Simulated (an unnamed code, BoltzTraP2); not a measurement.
# Band extrema and thermoelectric coefficients of AlAs, part 4 of 4

Wanted: the gap, valleys, effective masses and constant-relaxation-time transport of AlAs.

unnamed code; DFT LDA, scalar-relativistic, plane waves, PAW.

So far, hole density-of-states mass at 300 K (m_e): step 9 (transport from the interpolated bands) 1.38.

### Step 10. BoltzTraP2 (continued)

Resolved: 1.6 or more steps of the interpolation mesh to the thermal or Fermi wavevector, and some 400 points in the thermal shell; interpolated between the rows of .condtens and .halltens to the stated doping; y agrees with x. Transport, by row:

```
T (K)  doping (cm^-3, + holes)  mu - E_VBM (eV)  S x (uV/K)  S z (uV/K)  sigma/tau x (1/(Ω m s))  sigma/tau z (1/(Ω m s))  kappa_e/tau x (W/(m K s))  kappa_e/tau z (W/(m K s))  R_H xyz, B along z (cm³/C)  resolved by the mesh
  300                 -1.00e21            1.789       -62.8       -30.9                  9.12e19                  8.06e19                    5.89e14                    5.17e14                    -0.00279                    no
  300                 -3.00e20             1.69      -129.8       -85.5                  2.44e19                  3.69e19                    1.73e14                    2.28e14                     -0.0099                    no
  300                 -1.00e20            1.636      -198.6      -147.3                  7.89e18                  1.61e19                    5.25e13                    8.09e13                      -0.028                    no
  300                 -3.00e19            1.595      -293.8        -245                  2.30e18                  5.32e18                    1.47e13                    2.33e13                     -0.0915                    no
  300                 -1.00e19            1.563      -387.4      -338.7                  7.51e17                  1.80e18                    4.73e12                    7.67e12                      -0.277                    no
  300                 -1.00e18            1.502      -585.7      -536.6                  7.41e16                  1.81e17                    4.61e11                    7.64e11                       -2.79                    no
  300                  1.00e18           0.0956       530.7       529.7                  3.74e16                  2.42e16                    1.87e11                    1.46e11                        11.7                   yes
  300                  1.00e19           0.0339         332       333.6                  3.77e17                  2.42e17                    1.93e12                    1.48e12                        1.16                   yes
  300                  3.00e19          6.00e-4       237.8       244.1                  1.14e18                  7.23e17                    6.10e12                    4.54e12                       0.377                   yes
  300                  1.00e20          -0.0461         144       155.7                  3.70e18                  2.40e18                    2.25e13                    1.62e13                       0.104                    no
  300                  3.00e20          -0.1148        84.2         102                  1.03e19                  7.36e18                    7.12e13                    5.50e13                      0.0283                   yes
  300                  1.00e21          -0.2469        50.3        50.7                  3.23e19                  2.92e19                    2.32e14                    2.07e14                     0.00736                   yes
  600                 -1.00e21            1.777      -117.3         -71                  8.92e19                  7.30e19                    1.09e15                    8.69e14                    -0.00296                    no
  600                 -3.00e20            1.661      -204.5      -145.7                  2.58e19                  3.07e19                    3.08e14                    2.95e14                    -0.00972                   yes
  600                 -1.00e20            1.587      -291.7      -228.9                  8.40e18                  1.17e19                    1.01e14                    1.03e14                      -0.029                   yes
  600                 -3.00e19            1.518      -392.4      -328.6                  2.49e18                  3.72e18                    2.99e13                    3.13e13                     -0.0963                   yes
  600                 -1.00e19            1.459      -486.3      -422.1                  8.28e17                  1.26e18                    9.92e12                    1.05e13                      -0.289                   yes
  600                 -1.00e18            1.339      -684.3        -620                  8.26e16                  1.27e17                    9.87e11                    1.04e12                       -2.89                   yes
  600                  1.00e18           0.2453       620.7       640.9                  3.56e16                  2.52e16                    4.13e11                    3.40e11                        9.78                   yes
  600                  1.00e19           0.1249         423       443.5                  3.55e17                  2.52e17                    4.16e12                    3.42e12                       0.971                   yes
  600                  3.00e19           0.0649         330         351                  1.06e18                  7.58e17                    1.26e13                    1.03e13                       0.319                   yes
  600                  1.00e20           -0.008       232.4       254.3                  3.49e18                  2.55e18                    4.30e13                    3.50e13                      0.0916                   yes
  600                  3.00e20          -0.0932       155.1       175.8                  1.01e19                  7.97e18                    1.32e14                    1.08e14                      0.0276                   yes
  600                  1.00e21          -0.2365        92.2       101.8                  3.24e19                  2.94e19                    4.38e14                    3.95e14                     0.00751                   yes
  900                 -1.00e21            1.756      -154.6      -110.1                  8.86e19                  6.68e19                    1.50e15                    1.18e15                    -0.00308                    no
  900                 -3.00e20            1.617      -249.4      -192.2                  2.62e19                  2.54e19                    4.31e14                    3.67e14                       -0.01                   yes
  900                 -1.00e20            1.518      -340.9        -280                  8.63e18                  9.26e18                    1.42e14                    1.24e14                     -0.0298                   yes
  900                 -3.00e19             1.42      -443.5      -381.3                  2.58e18                  2.88e18                    4.23e13                    3.75e13                     -0.0993                   yes
  900                 -1.00e19            1.333      -537.8      -475.2                  8.58e17                  9.68e17                    1.41e13                    1.25e13                      -0.298                   yes
  900                 -1.00e18            1.154      -735.9      -673.2                  8.58e16                  9.72e16                    1.41e12                    1.25e12                       -2.98                   yes
  900                  1.00e18           0.4183       682.4       704.2                  3.41e16                  2.68e16                    6.32e11                    5.38e11                        8.79                   yes
  900                  1.00e19           0.2386       484.8       506.8                  3.41e17                  2.68e17                    6.17e12                    5.15e12                       0.876                   yes
  900                  3.00e19           0.1511       391.3       413.1                  1.02e18                  8.06e17                    1.86e13                    1.55e13                        0.29                   yes
  900                  1.00e20           0.0496       291.3       312.4                  3.38e18                  2.71e18                    6.22e13                    5.19e13                       0.085                   yes
  900                  3.00e20          -0.0576       206.6       225.2                  9.95e18                  8.35e18                    1.88e14                    1.58e14                      0.0269                   yes
  900                  1.00e21          -0.2182       128.3       138.4                  3.22e19                  2.96e19                    6.24e14                    5.53e14                      0.0076                   yes
```

Where its mesh resolves the carriers it lies within 2 µV/K of the own sums, in the mean over directions.

### Step 11. A request that does not fit

In this try the input is made faulty on purpose, to show what that does.

An input tried on the way.

This step: DFT LDA, scalar-relativistic, plane waves, PAW (unnamed code).

Input file input.yaml:

```yaml
crystal:
  lattice:
    - [3.9710127804, 0.0, 0.0]
    - [-1.9855063902, 3.4389979466, 0.0]
    - [0.0, 0.0, 6.528579747]
  atoms:
    - { symbol: Al, position: [0.3333333333, 0.6666666667, 0.0007861102] }
    - { symbol: Al, position: [0.6666666667, 0.3333333333, 0.5007861102] }
    - { symbol: As, position: [0.3333333333, 0.6666666667, 0.3752138898] }
    - { symbol: As, position: [0.6666666667, 0.3333333333, 0.8752138898] }
kpoints:
  mp_grid: { grid: [10, 10, 4] }
hamiltonian:
  xc: lda
scf:
  occupations: { method: fixed }
output:
  forces: true
  stress: true
  eigenvalues: true
phonons:
  method: dfpt
  qpoints: [[0, 0, 0]]
  electron_phonon_deformation_potentials: { window_half_width: 1.0 }
```

The run is started by

```console
dft run input.yaml --threads 2 --pin off --max-ram 5120MiB --backend cpu --events-out ev --progress --plain --runs-dir out
```

Numbers of over 12 decimals in the logs are rounded to 6 here.

The log of the run:

```text
Error: phonons.electron_phonon_deformation_potentials: without scf.occupations: <smearing|tetrahedron|explicit> — under fixed occupations the pass over k and k+q converges the filled bands alone, so the bands above them are not fit to be written, and the export is of the bands about the Fermi level of a smeared state; use a smeared scf.occupations method
```

Wall time 0.03 s (2 threads of Arm Neoverse V2, shared host); peak memory 0.031 GiB.

The program refused the input before any cycle.

The program's message: “Error: phonons.electron_phonon_deformation_potentials: without scf.occupations: <smearing|tetrahedron|explicit> — under fixed occupations the pass over k and k+q converges the filled bands alone, so t …”

The fault put into the input: the export needs empty bands converged at k and k + q, which fixed occupations do not give.

### Step 12. Another input tried

In this try the input is made faulty on purpose, to show what that does.

Changes to input.yaml since step 11:

```diff
@@ -22,3 +22,2 @@
   method: dfpt
-  qpoints: [[0, 0, 0]]
-  electron_phonon_deformation_potentials: { window_half_width: 1.0 }
+  electron_phonon_deformation_potentials: {}
```

The log of the run:

```text
Error: YAML parse error: error: line 23 column 43: missing field `window_half_width`
  --> <input>:23:43
   |
21 | phonons:
22 |   method: dfpt
23 |   electron_phonon_deformation_potentials: {}
   |                                           ^ missing field `window_half_width`
```

It took 0.02 s on 2 threads; peak memory 0.022 GiB.

The program refused the input before any cycle.

The program's message: “Error: YAML parse error: error: line 23 column 43: missing field `window_half_width`
  --> <input>:23:43
   |
21 | phonons:
22 |   method: dfpt
23 |   electron_phonon_deformation_potentials: {}
   | …”

The fault put into the input: the export lacks its energy window, which has no default.

### Step 13. What came out

```yaml
gap: 1.616 eV, indirect
valence_band_maximum: Γ
conduction_band_minimum: k = (0, -0.5, 0.37)
electron_masses_m: 0.186, 0.219, 3.41
electron_valleys: 6
hole_masses_along_100_from_the_top_branch_down_m: 1.4, 0.112
hole_masses_along_001_from_the_top_branch_down_m: 1.15, 1.15
seebeck_coefficient_at_300_k_n_type_1e19_cm_minus3_x_y_z: -385, -385, -341 µV/K
seebeck_coefficient_at_300_k_p_type_1e19_cm_minus3_x_y_z: 331, 331, 334 µV/K
```

**Reading.** AlAs has an indirect gap of 1.62 eV at this level, from Γ to k = (0, -0.5, 0.37), with conductivity masses of 0.29 mₑ (from the curvature) for electrons and 0.86 mₑ (thermal average) for holes. The conduction valley is strongly anisotropic: its heaviest mass is 18 times its lightest. A second conduction valley lies only 0.030 eV higher, about kT at 300 K or less and within the error of the functional, so it shares the electrons and the place of the minimum is not settled. The valence top is 2-fold degenerate, so holes have several branches whose masses depend on direction. At 1e20 cm⁻³ and 300 K the power factor over τ is larger for electrons, by a factor of 4.7; equal relaxation times are assumed, which favours heavy bands. BoltzTraP2 and the finer own interpolation differ by 1 µV/K in the median over 27 shared points, 2 at most. Between 1e17 and 1e18 cm⁻³ the Seebeck coefficient of holes falls by 198 µV/K, the (k/e) ln 10 = 198 µV/K a decade of a non-degenerate gas. The Lorenz number goes from 1.85 there (1.86 for one parabolic band at constant τ) to 2.37 at 1e21 cm⁻³, near the degenerate limit of 2.44, in 1e-8 V²/K². The order of the valleys is fragile: by their volume potentials in LDA the M valley drops below the k = (0, -0.5, 0.37) valley at a volume change of about -2.4 %. Semilocal functionals usually give gaps that are too small, and light masses that are too light along with them. Spin–orbit coupling is left out, which can shift and split bands of the heavier elements.

[Launcher and loader lines and one remark on files are left out of these logs.]

[Logs are printed without paths, hosts, clocks, repeated set-up lines and the standing remarks that a program may print on its own settings, such as how far it seeks lower states.]

[Hosts, paths, dates, database ids (printed as entryN), source tags and the programs' standing remarks are cut or masked in the printed files.]
